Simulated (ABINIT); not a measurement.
# SnSe2 (P-3m1): G0W0 with and without spin-orbit coupling

Aim: spinor G0W0 for SnSe2 (P-3m1) beside the scalar-relativistic result.

Program: ABINIT 10.8.3. Level of theory: PBE and many-body steps on it, plane waves. Results are calculated unless marked as measured.

**The experiments to reproduce.**

- Gap 1.21 ± 0.04 eV: quasiparticle gap from STS band edges on large flat area; scanning tunneling spectroscopy, log dI/dV edge fit; 77.6 K; bulk crystal (n-type SnSe2 region of partially converted crystal) (“Lateral heterostructures formed by thermally converting n-type SnSe2 to p-type SnSe”, 2018, arxiv:1804.01202).

- Gap 1 eV: indirect gap from optical absorption (approximate); optical absorption; bulk crystal (quoted in “Lateral heterostructures formed by thermally converting n-type SnSe2 to p-type SnSe”, 2018, arxiv:1804.01202).

- Gap 1.207 eV: direct band-edge excitonic transition; piezoreflectance; 300 K; bulk crystal (CVT-grown single crystal) (“Temperature Dependent Excitonic Transition Energy and Enhanced Electron-Phonon Coupling in Layered Ternary SnS2-xSex Semiconductors with Fully Tunable Stoichiometry”, 2021, pmc:8069899).

## 1. Starting point

Symmetry: P-3m1, No. 164, trigonal system. The conventional cell has a = 3.811 Å, b = 3.811 Å, c = 6.136 Å, α = 90.00°, β = 90.00°, γ = 120.00°. Nearest to Sn lie 6 Se at 2.68 Å. Nearest to Se lie 3 Sn at 2.68 Å. Farther neighbours and most contacts between anions are not listed.

The cell and positions come from the Crystallography Open Database and are kept as given unless a step says otherwise.

## 2. Empty states on the mesh, 3×3×2 mesh, 114 bands

This step: ABINIT 10.8.3; DFT, PBE, plane waves, norm-conserving pseudopotentials.

The sums over transitions need many empty states on a uniform mesh; this step solves for them.

Input file run.abi:

```
acell 3*1.0 Angstrom
rprim 
  3.810999999987 0.000000000003 0.000000000000
  -1.905499999996 3.300422813810 0.000000000000
  0.000000000000 0.000000000000 6.136000000000
ntypat 2
znucl 50 34
natom 3
typat 1 2 2
xred 
  0.000000000000 0.000000000000 0.000000000000
  0.333333333333 0.666666666667 0.249000000000
  0.666666666667 0.333333333333 0.751000000000
pp_dirpath "pseudos"
pseudos "Sn.upf, Se.upf"
ecut 48
ngkpt 3 3 2
nshiftk 1
shiftk 0 0 0
kptopt 1
chksymbreak 0
iscf -2
irdden 1
istwfk *1
nband 114
nbdbuf 10
tolwfr 1e-09
nstep 60
prtvol 0
indata_prefix "in"
outdata_prefix "out"
tmpdata_prefix "tmp"
```

Launch:

```console
$ OMP_NUM_THREADS=1 mpirun -n 8 abinit run.abi > log
```

Numbers of over 12 decimals in the logs are rounded to 6 here.

The program printed:

```text
.Version 10.8.3 of ABINIT. v10.8.2 released Aug 2026.

 Symmetries : space group P-3 m 1 (#164); Bravais hP (primitive hexag.)
[... echo of the input left out ...]
== DATASET  1 ==================================================================
-   mpi_nproc: 8, omp_nthreads: 1 (-1 if OMP is not activated)
-    --> not optimal distribution: autoparal keyword recommended in input file <--

--- !DatasetInfo
iteration_state: {dtset: 1, }
dimensions: {natom: 3, nkpt: 6, mband: 114, nsppol: 1, nspinor: 1, nspden: 1, mpw: 8305, }
cutoff_energies: {ecut:  48.0, pawecutdg:  -1.0, }
[...]
1.83009    1.85935    1.85935    1.86893    1.87500    1.88711    1.88711    1.90494
   1.92528    1.92528    1.95363    1.97037    1.97037    1.97196    1.98119    1.98119
   2.07741    2.08130
 prteigrs : prtvol=0 or 1, do not print more k-points.

== END DATASET(S) ==============================================================
================================================================================

 -outvars: echo values of variables after computation  --------
            nband         114
             nkpt           6
          spgroup         164
 [... the other variables as echoed above ...]

 Calculation completed.
```

Wall time 24 s (8 MPI ranks of Intel Xeon 6975P-C (Granite Rapids), shared host); peak memory 0.81 GiB; 3.2 min of CPU time.

This step gave:

```yaml
gap: 1.100 eV
k_of_the_valence_top: 0, 0, 0
k_of_the_conduction_bottom: 0, 0, 0
least_direct_gap: 1.100 eV
k_points_computed: 6
lowest_point_of_the_top_converged_band_above_the_valence_top: 46.20 eV
```

On this mesh the gap is 1.100 eV.

The density comes from a self-consistent run that is not shown.

## 3. Screening, 3×3×2 mesh, 104 bands, screening to 119.7 eV

The RPA dielectric matrix is built and inverted for each q.

This step: RPA screening on PBE, plane waves, norm-conserving pseudopotentials.

Changes to run.abi since step 2:

```diff
@@ -21,10 +21,11 @@
 chksymbreak 0
-iscf -2
-irdden 1
 istwfk *1
-nband 114
-nbdbuf 10
-tolwfr 1e-09
-nstep 60
-prtvol 0
+occopt 1
+irdwfk 1
+optdriver 3
+nband 104
+ecuteps 4.4
+inclvkb 0
+awtr 1
+symchi 1
 indata_prefix "in"
```

The program printed:

```text
.Version 10.8.3 of ABINIT. v10.8.2 released Aug 2026.

 Symmetries : space group P-3 m 1 (#164); Bravais hP (primitive hexag.)
[... echo of the input left out ...]
== DATASET  1 ==================================================================
-   mpi_nproc: 8, omp_nthreads: 1 (-1 if OMP is not activated)

--- !DatasetInfo
iteration_state: {dtset: 1, }
dimensions: {natom: 3, nkpt: 6, mband: 104, nsppol: 1, nspinor: 1, nspden: 1, mpw: 8305, }
cutoff_energies: {ecut:  48.0, pawecutdg:  -1.0, }
electrons: {nelect:   7.00000000E+01, charge:   0.00000000E+00, occopt:   1.00000000E+00, tsmear:   1.00000000E-02, }

 SCREENING: Calculation of the susceptibility and dielectric matrices

 Based on a program developped by R.W. Godby, V. Olevano, G. Onida, and L. Reining.
 Incorporated in ABINIT by V. Olevano, G.-M. Rignanese, and M. Torrent.
.Using double precision arithmetic ; gwpc =  8

[... cell and pseudopotentials left out ...]
--------------------------------------------------------------------------------

 ==== K-mesh for the wavefunctions ====
 Number of points in the irreducible wedge :     6
[... list of points left out ...]
 Together with 12 symmetry operations and time-reversal symmetry
 yields    18 points in the full Brillouin Zone.

 ==== Q-mesh for the screening function ====
 Number of points in the irreducible wedge :     6
[... list of points left out ...]
 Together with 12 symmetry operations and time-reversal symmetry
 yields    18 points in the full Brillouin Zone.

 setmesh: FFT mesh size selected  =    25x   25x   48
          total number of points  =        30000

 vcoul_init : cutoff-mode = AUXILIARY_FUNCTION
 q-points for optical limit:   1
     1)      0.000010    0.000020    0.000030

- screening: taking advantage of time-reversal symmetry
- Maximum band index for partially occupied states nbvw = 35
- Remaining bands to be divided among processors   nbcw = 69
- Number of bands treated by each node ~8

 Number of electrons calculated from density =   70.0000; Expected =   70.0000
 average of density, n =  0.134403
 r_s =    1.2111
 omega_plasma =   35.3638 [eV]

 calculating chi0 at frequencies [eV] :
  1    0.000000E+00    0.000000E+00
  2    0.000000E+00    3.536384E+01

--------------------------------------------------------------------------------
  q-point number  1        q = ( 0.000000, 0.000000, 0.000000) [r.l.u.]
--------------------------------------------------------------------------------
[... chi0 elements left out ...]
 For q-point:  0.000010 0.000020 0.000030
  dielectric constant =  22.6852
  dielectric constant without local fields =  25.9938

  Average fulfillment of the sum rule on Im[epsilon] for q-point    1 :     30.59  [%]
[... wings left out ...]
  q-point number  2        q = ( 0.333333, 0.000000, 0.000000) [r.l.u.]
--------------------------------------------------------------------------------
[... chi0 elements left out ...]
  Average fulfillment of the sum rule on Im[epsilon] for q-point    2 :     33.45  [%]

 [... 4 further q-points ...]
```

The job ended after 14 s (8 MPI ranks; peak memory 1.9 GiB; 1.9 min of CPU time).

Numbers from this step:

```yaml
eps_infinity_with_local_fields_on_this_mesh_along_the_program_s_q_direction: 22.69
the_same_without_local_fields: 25.99
plasma_frequency: 35.36 eV
plane_waves_in_the_screening_matrix: 245
```

Local fields lower ε∞ by 13 %. On a Γ-centred mesh this coarse the value itself is usually too large, while a short band sum pulls it down.

## 4. Scalar-relativistic

The self-energy is evaluated for the states that the input lists, and the levels follow from it, in one-shot runs by the linearised quasiparticle equation.

This step: G0W0 on PBE, plane waves, norm-conserving pseudopotentials.

Changes to run.abi since step 3:

```diff
@@ -24,8 +24,15 @@
 irdwfk 1
-optdriver 3
+optdriver 4
 nband 104
+gwcalctyp 0
+ecutsigx 48
+symsigma 1
+nkptgw 1
+kptgw 
+  0.0000000000 0.0000000000 0.0000000000
+bdgw 
+  33 37
 ecuteps 4.4
-inclvkb 0
-awtr 1
-symchi 1
+irdscr 1
+ppmodel 1
 indata_prefix "in"
```

The program printed:

```text
.Version 10.8.3 of ABINIT. v10.8.2 released Aug 2026.

 Symmetries : space group P-3 m 1 (#164); Bravais hP (primitive hexag.)
[... echo of the input left out ...]
== DATASET  1 ==================================================================
-   mpi_nproc: 8, omp_nthreads: 1 (-1 if OMP is not activated)

--- !DatasetInfo
iteration_state: {dtset: 1, }
dimensions: {natom: 3, nkpt: 6, mband: 104, nsppol: 1, nspinor: 1, nspden: 1, mpw: 8305, }
cutoff_energies: {ecut:  48.0, pawecutdg:  -1.0, }
electrons: {nelect:   7.00000000E+01, charge:   0.00000000E+00, occopt:   1.00000000E+00, tsmear:   1.00000000E-02, }

 SIGMA: Calculation of the GW corrections

 Based on a program developped by R.W. Godby, V. Olevano, G. Onida, and L. Reining.
 Incorporated in ABINIT by V. Olevano, G.-M. Rignanese, and M. Torrent.
.Using double precision arithmetic ; gwpc =  8

[... cell and pseudopotentials left out ...]
--------------------------------------------------------------------------------

 ==== K-mesh for the wavefunctions ====
 Number of points in the irreducible wedge :     6
[... list of points left out ...]
 Together with 12 symmetry operations and time-reversal symmetry
 yields    18 points in the full Brillouin Zone.

 ==== Q-mesh for screening function ====
 Number of points in the irreducible wedge :     6
[... list of points left out ...]
 Together with 12 symmetry operations and time-reversal symmetry
 yields    18 points in the full Brillouin Zone.

 vcoul_init : cutoff-mode = AUXILIARY_FUNCTION
 q-points for optical limit:   1
     1)      0.000010    0.000020    0.000030
 setmesh: FFT mesh size selected  =    40x   40x   75
          total number of points  =       120000

 Number of electrons calculated from density =   70.0000; Expected =   70.0000
 average of density, n =  0.134403
 r_s =    1.2111
 omega_plasma =   35.3638 [eV]

 === KS Band Gaps ===
  >>>> For spin  1
   Minimum direct gap =   1.0998 [eV], located at k-point      :   0.0000  0.0000  0.0000
   Fundamental gap    =   1.0998 [eV], Top of valence bands at :   0.0000  0.0000  0.0000
                                       Bottom of conduction at :   0.0000  0.0000  0.0000
 SIGMA fundamental parameters:
 PLASMON POLE MODEL  1
 number of plane-waves for SigmaX                 8305
 number of plane-waves for SigmaC and W            245
 number of plane-waves for wavefunctions          8305
 number of bands                                   104
 number of independent spin polarizations            1
 number of spinorial components                      1
 number of k-points in IBZ                           6
 number of q-points in IBZ                           6
 number of symmetry operations                      12
 number of k-points in BZ                           18
 number of q-points in BZ                           18
 number of frequencies for dSigma/dE                 9
 frequency step for dSigma/dE [eV]                0.25
 number of omega for Sigma on real axis              0
 max omega for Sigma on real axis  [eV]           0.00
 zcut for avoiding poles [eV]                     0.10

 EPSILON^-1 parameters (SCR file):
 dimension of the eps^-1 matrix on file            245
 dimension of the eps^-1 matrix used               245
 number of plane-waves for wavefunctions          8305
 number of bands                                   104
 number of q-points in IBZ                           6
 number of frequencies                               2
 number of real frequencies                          1
 number of imag frequencies                          1

 matrix elements of self-energy operator (all in [eV])

 Perturbative Calculation

--- !SelfEnergy_ee
iteration_state: {dtset: 1, }
kpoint     : [   0.000,    0.000,    0.000, ]
spin       : 1
KS_gap     :    1.100
QP_gap     :    1.651
Delta_QP_KS:    0.551
data: !SigmaeeData |
     Band     E0 <VxcDFT>   SigX SigC(E0)      Z dSigC/dE  Sig(E)    E-E0       E
       33   5.249 -14.622 -16.811   2.235   0.792  -0.263 -14.586   0.036   5.285
       34   5.249 -14.622 -16.811   2.235   0.792  -0.263 -14.586   0.036   5.285
       35   5.637 -14.683 -16.739   2.122   0.794  -0.259 -14.630   0.053   5.689
       36   6.737 -13.871 -10.050  -3.078   0.812  -0.231 -13.267   0.604   7.341
       37   8.603 -11.502  -7.047  -3.926   0.817  -0.224 -11.070   0.432   9.035

== END DATASET(S) ==============================================================
================================================================================

 -outvars: echo values of variables after computation  --------
           etotal      0.0000000000E+00
            nband         104
             nkpt           6
          spgroup         164
 [... the other variables as echoed above ...]

 Calculation completed.
```

The job ended after 4.5 s (8 MPI ranks; peak memory 1.6 GiB).

This step gave:

* G0W0 gap on the points computed: 1.652 eV
* starting gap on the mesh: 1.100 eV
* k of the valence top: 0, 0, 0
* k of the conduction bottom: 0, 0, 0
* Z at the valence top: 0.794
* Z at the conduction bottom: 0.812
* least direct G0W0 gap on the computed points: 1.652 eV

The gap on the mesh goes from 1.10 eV to 1.65 eV, a correction of +0.55 eV.

## 5. Empty states on the mesh, 3×3×2 mesh, 228 bands

This step: DFT, PBE with spin-orbit coupling, plane waves, norm-conserving pseudopotentials.

Changes to run.abi since step 4:

```diff
@@ -16,2 +16,3 @@
 ecut 48
+nspinor 2
 ngkpt 3 3 2
@@ -21,18 +22,10 @@
 chksymbreak 0
+iscf -2
+irdden 1
 istwfk *1
-occopt 1
-irdwfk 1
-optdriver 4
-nband 104
-gwcalctyp 0
-ecutsigx 48
-symsigma 1
-nkptgw 1
-kptgw 
-  0.0000000000 0.0000000000 0.0000000000
-bdgw 
-  33 37
-ecuteps 4.4
-irdscr 1
-ppmodel 1
+nband 228
+nbdbuf 20
+tolwfr 1e-09
+nstep 60
+prtvol 0
 indata_prefix "in"
```

The program printed:

```text
.Version 10.8.3 of ABINIT. v10.8.2 released Aug 2026.

 Symmetries : space group P-3 m 1 (#164); Bravais hP (primitive hexag.)
[... echo of the input left out ...]
== DATASET  1 ==================================================================
-   mpi_nproc: 8, omp_nthreads: 1 (-1 if OMP is not activated)
-    --> not optimal distribution: autoparal keyword recommended in input file <--

--- !DatasetInfo
iteration_state: {dtset: 1, }
dimensions: {natom: 3, nkpt: 6, mband: 228, nsppol: 1, nspinor: 2, nspden: 1, mpw: 8305, }
cutoff_energies: {ecut:  48.0, pawecutdg:  -1.0, }
[...]
1.92517    1.92517    1.92558    1.92558    1.95357    1.95357    1.97000    1.97000
   1.97107    1.97107    1.97199    1.97199    1.97709    1.97709    1.98581    1.98581
   2.07759    2.07829    2.08018    2.08239
 prteigrs : prtvol=0 or 1, do not print more k-points.

== END DATASET(S) ==============================================================
================================================================================

 -outvars: echo values of variables after computation  --------
            nband         228
             nkpt           6
          spgroup         164
 [... the other variables as echoed above ...]

 Calculation completed.
```

Wall time 3 min (8 MPI ranks); peak memory 1.1 GiB; 24 min of CPU time.

This step gave:

```
gap                                                           : 1.056 eV
k of the valence top                                          : 0, 0, 0
k of the conduction bottom                                    : 0, 0, 0
least direct gap                                              : 1.056 eV
k points computed                                             : 6
lowest point of the top converged band, above the valence top : 46.14 eV
```

On this mesh the gap is 1.056 eV.

The density comes from a self-consistent run that is not shown, made with spin-orbit coupling and fully relativistic files.

## 6. Screening, 3×3×2 mesh, 208 bands, screening to 119.7 eV

This step: RPA screening on PBE with spin-orbit coupling, plane waves, norm-conserving pseudopotentials.

Changes to run.abi since step 5:

```diff
@@ -22,10 +22,11 @@
 chksymbreak 0
-iscf -2
-irdden 1
 istwfk *1
-nband 228
-nbdbuf 20
-tolwfr 1e-09
-nstep 60
-prtvol 0
+occopt 1
+irdwfk 1
+optdriver 3
+nband 208
+ecuteps 4.4
+inclvkb 0
+awtr 1
+symchi 1
 indata_prefix "in"
```

The program printed:

```text
.Version 10.8.3 of ABINIT. v10.8.2 released Aug 2026.

 Symmetries : space group P-3 m 1 (#164); Bravais hP (primitive hexag.)
[... echo of the input left out ...]
== DATASET  1 ==================================================================
-   mpi_nproc: 8, omp_nthreads: 1 (-1 if OMP is not activated)

--- !DatasetInfo
iteration_state: {dtset: 1, }
dimensions: {natom: 3, nkpt: 6, mband: 208, nsppol: 1, nspinor: 2, nspden: 1, mpw: 8305, }
cutoff_energies: {ecut:  48.0, pawecutdg:  -1.0, }
electrons: {nelect:   7.00000000E+01, charge:   0.00000000E+00, occopt:   1.00000000E+00, tsmear:   1.00000000E-02, }

 SCREENING: Calculation of the susceptibility and dielectric matrices

 Based on a program developped by R.W. Godby, V. Olevano, G. Onida, and L. Reining.
 Incorporated in ABINIT by V. Olevano, G.-M. Rignanese, and M. Torrent.
.Using double precision arithmetic ; gwpc =  8

[... cell and pseudopotentials left out ...]
--------------------------------------------------------------------------------

 ==== K-mesh for the wavefunctions ====
 Number of points in the irreducible wedge :     6
[... list of points left out ...]
 Together with 12 symmetry operations and time-reversal symmetry
 yields    18 points in the full Brillouin Zone.

 ==== Q-mesh for the screening function ====
 Number of points in the irreducible wedge :     6
[... list of points left out ...]
 Together with 12 symmetry operations and time-reversal symmetry
 yields    18 points in the full Brillouin Zone.

 setmesh: FFT mesh size selected  =    25x   25x   48
          total number of points  =        30000

 vcoul_init : cutoff-mode = AUXILIARY_FUNCTION
 q-points for optical limit:   1
     1)      0.000010    0.000020    0.000030

- screening: taking advantage of time-reversal symmetry
- Maximum band index for partially occupied states nbvw = 70
- Remaining bands to be divided among processors   nbcw = 138
- Number of bands treated by each node ~17

 Number of electrons calculated from density =   70.0000; Expected =   70.0000
 average of density, n =  0.134403
 r_s =    1.2111
 omega_plasma =   35.3638 [eV]

 calculating chi0 at frequencies [eV] :
  1    0.000000E+00    0.000000E+00
  2    0.000000E+00    3.536384E+01

--------------------------------------------------------------------------------
  q-point number  1        q = ( 0.000000, 0.000000, 0.000000) [r.l.u.]
--------------------------------------------------------------------------------
[... chi0 elements left out ...]
 For q-point:  0.000010 0.000020 0.000030
  dielectric constant =  23.5819
  dielectric constant without local fields =  26.9560

  Average fulfillment of the sum rule on Im[epsilon] for q-point    1 :     30.61  [%]
[... wings left out ...]
  q-point number  2        q = ( 0.333333, 0.000000, 0.000000) [r.l.u.]
--------------------------------------------------------------------------------
[... chi0 elements left out ...]
  Average fulfillment of the sum rule on Im[epsilon] for q-point    2 :     33.47  [%]

 [... 4 further q-points ...]
```

Wall time 86 s (8 MPI ranks); peak memory 5.5 GiB.

Numbers from this step:

- ε∞ with local fields, on this mesh, along the program's q direction: 23.58
- the same without local fields: 26.96
- plasma frequency: 35.36 eV
- plane waves in the screening matrix: 245

(Continued in part 2 of 2.)

[Paths, hosts, dates, memory and timing lines, banners, echoed tables and standing remarks are left out of the program output.]

[Logs are printed without paths, hosts, clocks, repeated set-up lines and the standing remarks that a program may print on its own settings, such as how far it seeks lower states.]

[Runs of the session that timed out or met a known fault of the program may be left out.]

[Hosts, paths, dates, database ids (printed as entryN), source tags and the programs' standing remarks are cut or masked in the printed files.]

[G0W0 gaps are taken among the corrected bands and points alone; a level outside them can change the order at an edge.]

[Where the unnamed code stands beside ABINIT at settings called matched, ABINIT's density can come from a denser mesh and the files from another edition; pairs whose starting gaps differed by over 0.03 eV were left out, so agreement reads better than it is.]
